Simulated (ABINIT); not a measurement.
# Converging GW for SnS2 (P6_3mc) in ABINIT, part 2 of 2

Aim: raise bands and screening cutoff together for SnS2 (P6_3mc) and follow gap and time.

ABINIT 10.8.3; PBEsol and many-body steps on it, plane waves. Known limits of the many-body steps: not at the basis limit; no spin-orbit coupling; coarse k mesh.

So far. Step 3 (Screening, 3×3×1 mesh, 150 bands, screening to 68.6 eV): Local fields lower ε∞ by 11 %. On a Γ-centred mesh this coarse the value itself is usually too large, while a short band sum pulls it down. Step 4 (150 bands, 68.6 eV): The gap on the mesh goes from 1.90 eV to 2.98 eV, a correction of +1.08 eV.

### 6. 210 bands, 90.6 eV

This step: G0W0 on PBEsol, plane waves, norm-conserving pseudopotentials.

Input file run.abi:

```
acell 3*1.0 Angstrom
rprim 
  3.675846880480 -0.000000000020 0.000000000000
  -1.837923440222 3.183376778928 0.000000000000
  0.000000000000 0.000000000000 12.338948620000
ntypat 2
znucl 50 16
natom 6
typat 1 1 2 2 2 2
xred 
  0.333333333333 0.666666666667 0.625000000000
  0.666666666667 0.333333333333 0.125000000000
  0.666666666667 0.333333333333 0.743404120000
  0.333333333333 0.666666666667 0.243404120000
  0.000000000000 0.000000000000 0.006587810000
  0.000000000000 0.000000000000 0.506587810000
pp_dirpath "pseudos"
pseudos "Sn.upf, S.upf"
ecut 38
ngkpt 3 3 1
nshiftk 1
shiftk 0 0 0
kptopt 1
chksymbreak 0
istwfk *1
occopt 1
irdwfk 1
optdriver 4
nband 210
gwcalctyp 0
ecutsigx 38
symsigma 1
nkptgw 2
kptgw 
  0.0000000000 0.0000000000 0.0000000000
  0.3333333333 0.0000000000 0.0000000000
bdgw 
  32 36
  33 36
ecuteps 3.33
irdscr 1
ppmodel 1
indata_prefix "in"
outdata_prefix "out"
tmpdata_prefix "tmp"
```

On the command line:

```bash
$ OMP_NUM_THREADS=1 mpirun -n 4 abinit run.abi > log
```

Numbers of over 12 decimals in the logs are rounded to 6 here.

Log:

```text
.Version 10.8.3 of ABINIT. v10.8.2 released Aug 2026.

 Symmetries : space group P6_3 m c (#186); Bravais hP (primitive hexag.)
[... echo of the input left out ...]
== DATASET  1 ==================================================================
-   mpi_nproc: 4, omp_nthreads: 1 (-1 if OMP is not activated)

--- !DatasetInfo
iteration_state: {dtset: 1, }
dimensions: {natom: 6, nkpt: 3, mband: 210, nsppol: 1, nspinor: 1, nspden: 1, mpw: 11033, }
cutoff_energies: {ecut:  38.0, pawecutdg:  -1.0, }
electrons: {nelect:   6.80000000E+01, charge:   0.00000000E+00, occopt:   1.00000000E+00, tsmear:   1.00000000E-02, }

 SIGMA: Calculation of the GW corrections

 Based on a program developped by R.W. Godby, V. Olevano, G. Onida, and L. Reining.
 Incorporated in ABINIT by V. Olevano, G.-M. Rignanese, and M. Torrent.
.Using double precision arithmetic ; gwpc =  8

[... cell and pseudopotentials left out ...]
--------------------------------------------------------------------------------

 ==== K-mesh for the wavefunctions ====
 Number of points in the irreducible wedge :     3
[... list of points left out ...]
 Together with 12 symmetry operations and time-reversal symmetry
 yields     9 points in the full Brillouin Zone.

 ==== Q-mesh for screening function ====
 Number of points in the irreducible wedge :     3
[... list of points left out ...]
 Together with 12 symmetry operations and time-reversal symmetry
 yields     9 points in the full Brillouin Zone.

 vcoul_init : cutoff-mode = AUXILIARY_FUNCTION
 q-points for optical limit:   1
     1)      0.000010    0.000020    0.000030
 setmesh: FFT mesh size selected  =    45x   45x  144
          total number of points  =       291600

 Number of electrons calculated from density =   68.0000; Expected =   68.0000
[...]
number of omega for Sigma on real axis              0
 max omega for Sigma on real axis  [eV]           0.00
 zcut for avoiding poles [eV]                     0.10

 EPSILON^-1 parameters (SCR file):
 dimension of the eps^-1 matrix on file            265
 dimension of the eps^-1 matrix used               265
 number of plane-waves for wavefunctions         11033
 number of bands                                   210
 number of q-points in IBZ                           3
 number of frequencies                               2
 number of real frequencies                          1
 number of imag frequencies                          1

 matrix elements of self-energy operator (all in [eV])

 Perturbative Calculation

--- !SelfEnergy_ee
iteration_state: {dtset: 1, }
kpoint     : [   0.000,    0.000,    0.000, ]
spin       : 1
KS_gap     :    1.958
QP_gap     :    3.025
Delta_QP_KS:    1.067
data: !SigmaeeData |
     Band     E0 <VxcDFT>   SigX SigC(E0)      Z dSigC/dE  Sig(E)    E-E0       E
       32   3.733 -13.600 -16.567   2.375   0.767  -0.303 -14.054  -0.454   3.279
       33   3.733 -13.600 -16.567   2.375   0.767  -0.303 -14.054  -0.454   3.279
       34   3.833 -13.191 -16.329   2.482   0.766  -0.305 -13.694  -0.503   3.330
[...]
--- !SelfEnergy_ee
iteration_state: {dtset: 1, }
kpoint     : [   0.333,    0.000,    0.000, ]
spin       : 1
KS_gap     :    1.982
QP_gap     :    2.999
Delta_QP_KS:    1.018
data: !SigmaeeData |
     Band     E0 <VxcDFT>   SigX SigC(E0)      Z dSigC/dE  Sig(E)    E-E0       E
[...]
35   5.733 -12.635  -8.694  -3.243   0.792  -0.262 -12.082   0.552   6.286
       36   5.996 -12.763  -8.698  -3.338   0.792  -0.263 -12.188   0.576   6.571

== END DATASET(S) ==============================================================
================================================================================

 -outvars: echo values of variables after computation  --------
           etotal      0.0000000000E+00
            nband         210
             nkpt           3
          spgroup         186
 [... the other variables as echoed above ...]

 Calculation completed.
```

Elapsed: 16 s, on 4 MPI ranks of Arm Neoverse V1, shared host; peak memory 1.4 GiB; 62 s of CPU time.

This step gave:

* G0W0 gap on the points computed: 2.956 eV
* starting gap on the mesh: 1.901 eV
* k of the valence top: 0, 0, 0
* k of the conduction bottom: 0.3333, 0, 0
* Z at the valence top: 0.766
* Z at the conduction bottom: 0.792
* least direct G0W0 gap on the computed points: 2.999 eV

Against G0W0 in ABINIT (3×3×1 mesh, 150 bands, screening to 68.6 eV, Godby-Needs plasmon pole), the gap moves by −0.021 eV.

### 7. Screening, 3×3×1 mesh, 306 bands, screening to 120.8 eV

This step: RPA screening on PBEsol, plane waves, norm-conserving pseudopotentials.

run.abi: that of step 6 with these lines changed.

```diff
@@ -27,17 +27,8 @@
 irdwfk 1
-optdriver 4
-nband 210
-gwcalctyp 0
-ecutsigx 38
-symsigma 1
-nkptgw 2
-kptgw 
-  0.0000000000 0.0000000000 0.0000000000
-  0.3333333333 0.0000000000 0.0000000000
-bdgw 
-  32 36
-  33 36
-ecuteps 3.33
-irdscr 1
-ppmodel 1
+optdriver 3
+nband 306
+ecuteps 4.44
+inclvkb 2
+awtr 1
+symchi 1
 indata_prefix "in"
```

Log:

```text
.Version 10.8.3 of ABINIT. v10.8.2 released Aug 2026.

 Symmetries : space group P6_3 m c (#186); Bravais hP (primitive hexag.)
[... echo of the input left out ...]
== DATASET  1 ==================================================================
-   mpi_nproc: 4, omp_nthreads: 1 (-1 if OMP is not activated)

--- !DatasetInfo
iteration_state: {dtset: 1, }
dimensions: {natom: 6, nkpt: 3, mband: 306, nsppol: 1, nspinor: 1, nspden: 1, mpw: 11033, }
cutoff_energies: {ecut:  38.0, pawecutdg:  -1.0, }
[...]
--------------------------------------------------------------------------------
[... chi0 elements left out ...]
 For q-point:  0.000010 0.000020 0.000030
  dielectric constant =  12.3610
  dielectric constant without local fields =  13.9419

  Average fulfillment of the sum rule on Im[epsilon] for q-point    1 :     74.09  [%]
[... wings left out ...]
  q-point number  2        q = ( 0.333333, 0.000000, 0.000000) [r.l.u.]
--------------------------------------------------------------------------------
[... chi0 elements left out ...]
  Average fulfillment of the sum rule on Im[epsilon] for q-point    2 :     72.80  [%]

 [... 1 further q-points ...]
```

Run time: 2 min. Hardware: 4 MPI ranks; peak memory 1.8 GiB; 7.9 min of CPU time.

Numbers from this step:

```yaml
eps_infinity_with_local_fields_on_this_mesh_along_the_program_s_q_direction: 12.36
the_same_without_local_fields: 13.94
plasma_frequency: 25.48 eV
plane_waves_in_the_screening_matrix: 449
```

### 8. 306 bands, 120.8 eV

This step: G0W0 on PBEsol, plane waves, norm-conserving pseudopotentials.

run.abi: that of step 7 with these lines changed.

```diff
@@ -27,8 +27,17 @@
 irdwfk 1
-optdriver 3
+optdriver 4
 nband 306
+gwcalctyp 0
+ecutsigx 38
+symsigma 1
+nkptgw 2
+kptgw 
+  0.0000000000 0.0000000000 0.0000000000
+  0.3333333333 0.0000000000 0.0000000000
+bdgw 
+  32 36
+  33 36
 ecuteps 4.44
-inclvkb 2
-awtr 1
-symchi 1
+irdscr 1
+ppmodel 1
 indata_prefix "in"
```

Log:

```text
.Version 10.8.3 of ABINIT. v10.8.2 released Aug 2026.

 Symmetries : space group P6_3 m c (#186); Bravais hP (primitive hexag.)
[... echo of the input left out ...]
== DATASET  1 ==================================================================
-   mpi_nproc: 4, omp_nthreads: 1 (-1 if OMP is not activated)

--- !DatasetInfo
iteration_state: {dtset: 1, }
dimensions: {natom: 6, nkpt: 3, mband: 306, nsppol: 1, nspinor: 1, nspden: 1, mpw: 11033, }
cutoff_energies: {ecut:  38.0, pawecutdg:  -1.0, }
[...]
Band     E0 <VxcDFT>   SigX SigC(E0)      Z dSigC/dE  Sig(E)    E-E0       E
[...]
35   5.733 -12.635  -8.694  -3.431   0.790  -0.265 -12.232   0.403   6.136
       36   5.996 -12.763  -8.698  -3.531   0.790  -0.266 -12.341   0.422   6.418

== END DATASET(S) ==============================================================
================================================================================

 -outvars: echo values of variables after computation  --------
           etotal      0.0000000000E+00
            nband         306
             nkpt           3
          spgroup         186
 [... the other variables as echoed above ...]

 Calculation completed.
```

It took 37 s on 4 MPI ranks; peak memory 1.5 GiB.

Numbers from this step:

```yaml
g0w0_gap_on_the_points_computed: 2.98 eV
starting_gap_on_the_mesh: 1.901 eV
k_of_the_valence_top: 0, 0, 0
k_of_the_conduction_bottom: 0.3333, 0, 0
least_direct_g0w0_gap_on_the_computed_points: 3.011 eV
```

Against G0W0 in ABINIT (3×3×1 mesh, 210 bands, screening to 90.6 eV, Godby-Needs plasmon pole), the gap moves by +0.024 eV.

### 9. Screening, 3×3×1 mesh, 437 bands, screening to 157 eV

This step: RPA screening on PBEsol, plane waves, norm-conserving pseudopotentials.

run.abi: that of step 8 with these lines changed.

```diff
@@ -27,17 +27,8 @@
 irdwfk 1
-optdriver 4
-nband 306
-gwcalctyp 0
-ecutsigx 38
-symsigma 1
-nkptgw 2
-kptgw 
-  0.0000000000 0.0000000000 0.0000000000
-  0.3333333333 0.0000000000 0.0000000000
-bdgw 
-  32 36
-  33 36
-ecuteps 4.44
-irdscr 1
-ppmodel 1
+optdriver 3
+nband 437
+ecuteps 5.77
+inclvkb 2
+awtr 1
+symchi 1
 indata_prefix "in"
```

Log:

```text
.Version 10.8.3 of ABINIT. v10.8.2 released Aug 2026.

 Symmetries : space group P6_3 m c (#186); Bravais hP (primitive hexag.)
[... echo of the input left out ...]
== DATASET  1 ==================================================================
-   mpi_nproc: 4, omp_nthreads: 1 (-1 if OMP is not activated)

--- !DatasetInfo
iteration_state: {dtset: 1, }
dimensions: {natom: 6, nkpt: 3, mband: 437, nsppol: 1, nspinor: 1, nspden: 1, mpw: 11033, }
cutoff_energies: {ecut:  38.0, pawecutdg:  -1.0, }
[...]
--------------------------------------------------------------------------------
[... chi0 elements left out ...]
 For q-point:  0.000010 0.000020 0.000030
  dielectric constant =  12.3553
  dielectric constant without local fields =  13.9448

  Average fulfillment of the sum rule on Im[epsilon] for q-point    1 :     81.22  [%]
[... wings left out ...]
  q-point number  2        q = ( 0.333333, 0.000000, 0.000000) [r.l.u.]
--------------------------------------------------------------------------------
[... chi0 elements left out ...]
  Average fulfillment of the sum rule on Im[epsilon] for q-point    2 :     80.18  [%]

 [... 1 further q-points ...]
```

Wall time 3.3 min (4 MPI ranks); peak memory 2.2 GiB; 13 min of CPU time.

Numbers from this step:

```
ε∞ with local fields, on this mesh, along the program's q direction : 12.36
the same without local fields                                       : 13.94
plasma frequency                                                    : 25.48 eV
plane waves in the screening matrix                                 : 637
```

### 10. 437 bands, 157 eV

This step: G0W0 on PBEsol, plane waves, norm-conserving pseudopotentials.

run.abi: that of step 9 with these lines changed.

```diff
@@ -27,8 +27,17 @@
 irdwfk 1
-optdriver 3
+optdriver 4
 nband 437
+gwcalctyp 0
+ecutsigx 38
+symsigma 1
+nkptgw 2
+kptgw 
+  0.0000000000 0.0000000000 0.0000000000
+  0.3333333333 0.0000000000 0.0000000000
+bdgw 
+  32 36
+  33 36
 ecuteps 5.77
-inclvkb 2
-awtr 1
-symchi 1
+irdscr 1
+ppmodel 1
 indata_prefix "in"
```

Log:

```text
.Version 10.8.3 of ABINIT. v10.8.2 released Aug 2026.

 Symmetries : space group P6_3 m c (#186); Bravais hP (primitive hexag.)
[... echo of the input left out ...]
== DATASET  1 ==================================================================
-   mpi_nproc: 4, omp_nthreads: 1 (-1 if OMP is not activated)

--- !DatasetInfo
iteration_state: {dtset: 1, }
dimensions: {natom: 6, nkpt: 3, mband: 437, nsppol: 1, nspinor: 1, nspden: 1, mpw: 11033, }
cutoff_energies: {ecut:  38.0, pawecutdg:  -1.0, }
[...]
Band     E0 <VxcDFT>   SigX SigC(E0)      Z dSigC/dE  Sig(E)    E-E0       E
[...]
35   5.733 -12.635  -8.694  -3.563   0.790  -0.266 -12.336   0.298   6.032
       36   5.996 -12.763  -8.698  -3.667   0.789  -0.267 -12.449   0.315   6.310

== END DATASET(S) ==============================================================
================================================================================

 -outvars: echo values of variables after computation  --------
           etotal      0.0000000000E+00
            nband         437
             nkpt           3
          spgroup         186
 [... the other variables as echoed above ...]

 Calculation completed.
```

It took 89 s on 4 MPI ranks; peak memory 2 GiB; 5.9 min of CPU time.

This step gave:

- G0W0 gap on the points computed: 2.997 eV
- starting gap on the mesh: 1.901 eV
- k of the valence top: 0, 0, 0
- k of the conduction bottom: 0.3333, 0, 0
- least direct G0W0 gap on the computed points: 3.025 eV

Against G0W0 in ABINIT (3×3×1 mesh, 306 bands, screening to 120.8 eV, Godby-Needs plasmon pole), the gap moves by +0.017 eV.

### 11. Screening, 3×3×1 mesh, 619 bands, screening to 201.4 eV

This step: RPA screening on PBEsol, plane waves, norm-conserving pseudopotentials.

run.abi: that of step 10 with these lines changed.

```diff
@@ -27,17 +27,8 @@
 irdwfk 1
-optdriver 4
-nband 437
-gwcalctyp 0
-ecutsigx 38
-symsigma 1
-nkptgw 2
-kptgw 
-  0.0000000000 0.0000000000 0.0000000000
-  0.3333333333 0.0000000000 0.0000000000
-bdgw 
-  32 36
-  33 36
-ecuteps 5.77
-irdscr 1
-ppmodel 1
+optdriver 3
+nband 619
+ecuteps 7.4
+inclvkb 2
+awtr 1
+symchi 1
 indata_prefix "in"
```

Log:

```text
.Version 10.8.3 of ABINIT. v10.8.2 released Aug 2026.

 Symmetries : space group P6_3 m c (#186); Bravais hP (primitive hexag.)
[... echo of the input left out ...]
== DATASET  1 ==================================================================
-   mpi_nproc: 4, omp_nthreads: 1 (-1 if OMP is not activated)

--- !DatasetInfo
iteration_state: {dtset: 1, }
dimensions: {natom: 6, nkpt: 3, mband: 619, nsppol: 1, nspinor: 1, nspden: 1, mpw: 11033, }
cutoff_energies: {ecut:  38.0, pawecutdg:  -1.0, }
[...]
--------------------------------------------------------------------------------
[... chi0 elements left out ...]
 For q-point:  0.000010 0.000020 0.000030
  dielectric constant =  12.3554
  dielectric constant without local fields =  13.9463

  Average fulfillment of the sum rule on Im[epsilon] for q-point    1 :     87.24  [%]
[... wings left out ...]
  q-point number  2        q = ( 0.333333, 0.000000, 0.000000) [r.l.u.]
--------------------------------------------------------------------------------
[... chi0 elements left out ...]
  Average fulfillment of the sum rule on Im[epsilon] for q-point    2 :     86.38  [%]

 [... 1 further q-points ...]
```

The job ended after 6.1 min (4 MPI ranks; peak memory 2.9 GiB).

Numbers from this step:

```yaml
eps_infinity_with_local_fields_on_this_mesh_along_the_program_s_q_direction: 12.36
the_same_without_local_fields: 13.95
plasma_frequency: 25.48 eV
plane_waves_in_the_screening_matrix: 923
```

### 12. 619 bands, 201.4 eV

This step: G0W0 on PBEsol, plane waves, norm-conserving pseudopotentials.

run.abi: that of step 11 with these lines changed.

```diff
@@ -27,8 +27,17 @@
 irdwfk 1
-optdriver 3
+optdriver 4
 nband 619
+gwcalctyp 0
+ecutsigx 38
+symsigma 1
+nkptgw 2
+kptgw 
+  0.0000000000 0.0000000000 0.0000000000
+  0.3333333333 0.0000000000 0.0000000000
+bdgw 
+  32 36
+  33 36
 ecuteps 7.4
-inclvkb 2
-awtr 1
-symchi 1
+irdscr 1
+ppmodel 1
 indata_prefix "in"
```

Log:

```text
.Version 10.8.3 of ABINIT. v10.8.2 released Aug 2026.

 Symmetries : space group P6_3 m c (#186); Bravais hP (primitive hexag.)
[... echo of the input left out ...]
== DATASET  1 ==================================================================
-   mpi_nproc: 4, omp_nthreads: 1 (-1 if OMP is not activated)

--- !DatasetInfo
iteration_state: {dtset: 1, }
dimensions: {natom: 6, nkpt: 3, mband: 619, nsppol: 1, nspinor: 1, nspden: 1, mpw: 11033, }
cutoff_energies: {ecut:  38.0, pawecutdg:  -1.0, }
[...]
Band     E0 <VxcDFT>   SigX SigC(E0)      Z dSigC/dE  Sig(E)    E-E0       E
[...]
35   5.733 -12.635  -8.694  -3.660   0.789  -0.268 -12.413   0.222   5.955
       36   5.996 -12.763  -8.698  -3.766   0.788  -0.269 -12.527   0.236   6.232

== END DATASET(S) ==============================================================
================================================================================

 -outvars: echo values of variables after computation  --------
           etotal      0.0000000000E+00
            nband         619
             nkpt           3
          spgroup         186
 [... the other variables as echoed above ...]

 Calculation completed.
```

The job ended after 4.1 min (4 MPI ranks; peak memory 3 GiB).

This step gave:

* G0W0 gap on the points computed: 3.007 eV
* starting gap on the mesh: 1.901 eV
* k of the valence top: 0, 0, 0
* k of the conduction bottom: 0.3333, 0, 0
* least direct G0W0 gap on the computed points: 3.038 eV

Against G0W0 in ABINIT (3×3×1 mesh, 437 bands, screening to 157 eV, Godby-Needs plasmon pole), the gap moves by +0.010 eV.

### 13. Side by side

Times are wall times on 4 MPI ranks of Arm Neoverse V1, shared host, good to a factor of about two. A run's time includes the screening step that it read.

| run | mesh | bands | screening cutoff (eV) | DFT gap (eV) | gap on the mesh (eV) | direct (eV) | ε∞ used | time |
| --- | --- | --- | --- | --- | --- | --- | --- | --- |
| 150 bands, 68.6 eV | 3×3×1 | 150 | 68.6 | 1.901 | 2.977 | 3.008 | 12.42 | 59 s |
| 210 bands, 90.6 eV | 3×3×1 | 210 | 90.6 | 1.901 | 2.956 | 2.999 | 12.37 | 87 s |
| 306 bands, 120.8 eV | 3×3×1 | 306 | 120.8 | 1.901 | 2.980 | 3.011 | 12.36 | 2.6 min |
| 437 bands, 157 eV | 3×3×1 | 437 | 157 | 1.901 | 2.997 | 3.025 | 12.36 | 4.8 min |
| 619 bands, 201.4 eV | 3×3×1 | 619 | 201.4 | 1.901 | 3.007 | 3.038 | 12.36 | 10 min |

### 14. Summary of results

```json
{
 "150 bands, 68.6 eV": "2.977 eV",
 "210 bands, 90.6 eV": "2.956 eV",
 "306 bands, 120.8 eV": "2.980 eV",
 "437 bands, 157 eV": "2.997 eV",
 "619 bands, 201.4 eV": "3.007 eV",
 "known limits": "not at the basis limit; no spin-orbit coupling; coarse k mesh"
}
```

**Reading.** From the first rung to the last the gap moves by +0.03 eV for 10 times the time. In the G0W0 runs levels were corrected at 2 k points alone, so a gap called «on the mesh» is the least over those, and an edge elsewhere would be missed. A denser mesh or path gives a starting gap of 1.33 eV: the GW mesh misses a band edge, so its gaps are not the fundamental one. The 3×3×1 mesh is coarse for this cell, which bears on the long-range parts of exchange and screening. The many-body steps are scalar-relativistic: spin-orbit coupling is not in them.

[Paths, hosts, dates, memory and timing lines, banners, echoed tables and standing remarks are left out of the program output.]

[Logs are printed without paths, hosts, clocks, repeated set-up lines and the standing remarks that a program may print on its own settings, such as how far it seeks lower states.]

[Runs of the session that timed out or met a known fault of the program may be left out.]

[Hosts, paths, dates, database ids (printed as entryN), source tags and the programs' standing remarks are cut or masked in the printed files.]

[G0W0 gaps are taken among the corrected bands and points alone; a level outside them can change the order at an edge.]

[Where the unnamed code stands beside ABINIT at settings called matched, ABINIT's density can come from a denser mesh and the files from another edition; pairs whose starting gaps differed by over 0.03 eV were left out, so agreement reads better than it is.]
